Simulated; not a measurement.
## Polymorphs of CaH2S2 told apart by optics

Method, alike for all: unnamed code, PBE, independent particles, without spin-orbit coupling, line width 0.1 eV (Gaussian).

Structure 1:

```
CELL_PARAMETERS angstrom
4.49856 0.00000 0.00000
2.24928 3.89587 0.00000
0.00000 0.00000 30.66582
ATOMIC_POSITIONS crystal
Ca 0.66667 0.66667 0.33241
S 0.00000 0.00000 0.28765
S 0.33333 0.33333 0.37193
H 0.00000 0.00000 0.24363
H 0.33333 0.33333 0.32739
```

Structure 2:

```
Ca S H
1.0
     4.41853   -0.01488    0.00000
     2.24706    3.80451    0.00000
     0.00000    0.00000   20.32000
Ca S H
1 2 2
Direct
  0.29517 0.36625 0.50000
  0.96296 0.03408 0.56459
  0.62734 0.69846 0.43541
  0.96125 0.03275 0.63099
  0.62867 0.70017 0.36901
```

Spectrum A:

(E (eV), absorbance (%)): (0.00, 0.00), (0.50, 0.00), (1.00, 0.00), (1.50, 0.00), (2.00, 0.00), (2.50, 0.00), (3.00, 0.00), (3.50, 0.00), (4.00, 1.70), (4.50, 2.81), (5.00, 10.60), (5.50, 6.55), (6.00, 5.41), (6.50, 13.26), (7.00, 10.68), (7.50, 8.67), (8.00, 5.51), (8.50, 5.56), (9.00, 6.79), (9.50, 6.75), (10.00, 5.37), (10.50, 6.34), (11.00, 5.74), (11.50, 4.54), (12.00, 5.38)

Spectrum B:

```json
{"E (eV)": "0.00", "absorbance (%)": "0.00"}
{"E (eV)": "0.50", "absorbance (%)": "0.00"}
{"E (eV)": "1.00", "absorbance (%)": "0.00"}
{"E (eV)": "1.50", "absorbance (%)": "0.00"}
{"E (eV)": "2.00", "absorbance (%)": "0.00"}
{"E (eV)": "2.50", "absorbance (%)": "0.00"}
{"E (eV)": "3.00", "absorbance (%)": "0.00"}
{"E (eV)": "3.50", "absorbance (%)": "0.00"}
{"E (eV)": "4.00", "absorbance (%)": "0.91"}
{"E (eV)": "4.50", "absorbance (%)": "5.84"}
{"E (eV)": "5.00", "absorbance (%)": "6.27"}
{"E (eV)": "5.50", "absorbance (%)": "5.95"}
{"E (eV)": "6.00", "absorbance (%)": "4.97"}
{"E (eV)": "6.50", "absorbance (%)": "6.04"}
{"E (eV)": "7.00", "absorbance (%)": "12.61"}
{"E (eV)": "7.50", "absorbance (%)": "9.85"}
{"E (eV)": "8.00", "absorbance (%)": "6.70"}
{"E (eV)": "8.50", "absorbance (%)": "6.38"}
{"E (eV)": "9.00", "absorbance (%)": "5.68"}
{"E (eV)": "9.50", "absorbance (%)": "8.95"}
{"E (eV)": "10.00", "absorbance (%)": "6.79"}
{"E (eV)": "10.50", "absorbance (%)": "5.98"}
{"E (eV)": "11.00", "absorbance (%)": "5.64"}
{"E (eV)": "11.50", "absorbance (%)": "4.71"}
{"E (eV)": "12.00", "absorbance (%)": "5.88"}
```

Question: Match each spectrum to its structure.

Answer: A is structure 1 (P3m1, 107.5 Å³ an atom): least direct gap 3.92 eV, static polarisability 1.32 Å, strongest peak along the first axis at 6.57 eV. B is structure 2 (C2/m, 68.5 Å³ an atom): least direct gap 3.83 eV, static polarisability 1.29 Å, strongest peak along the first axis at 7.01 eV.

Note: cells built here by substitution need not match a known phase.

Measured cost of this study's runs, whether or not they are used above (PBE, CaH2S2, 5 atoms, k-mesh 7×7×1, cutoff 420 eV), on shared hosts:

| run | dense mesh | hardware | wall time |
| --- | --- | --- | --- |
| cell relaxation | – | 4 threads of AMD EPYC 7R43 (Zen 3) | 22 s |
| SCF and bands | – | 4 threads of AMD EPYC 7R43 (Zen 3) | 14 s |
| SCF and optical response | 9×9×1 | 4 threads of AMD EPYC 7R43 (Zen 3) | 94 s |
| cell relaxation | – | 4 threads of Intel Xeon Platinum 8375C at 2.90GHz (Ice Lake) | 23 s |
| SCF and bands | – | 4 threads of Intel Xeon Platinum 8375C at 2.90GHz (Ice Lake) | 5.9 s |
| SCF and optical response | 10×10×1 | 4 threads of Intel Xeon Platinum 8375C at 2.90GHz (Ice Lake) | 29 s |

[Logs are printed without paths, hosts, clocks, repeated set-up lines and the standing remarks that a program may print on its own settings, such as how far it seeks lower states.]
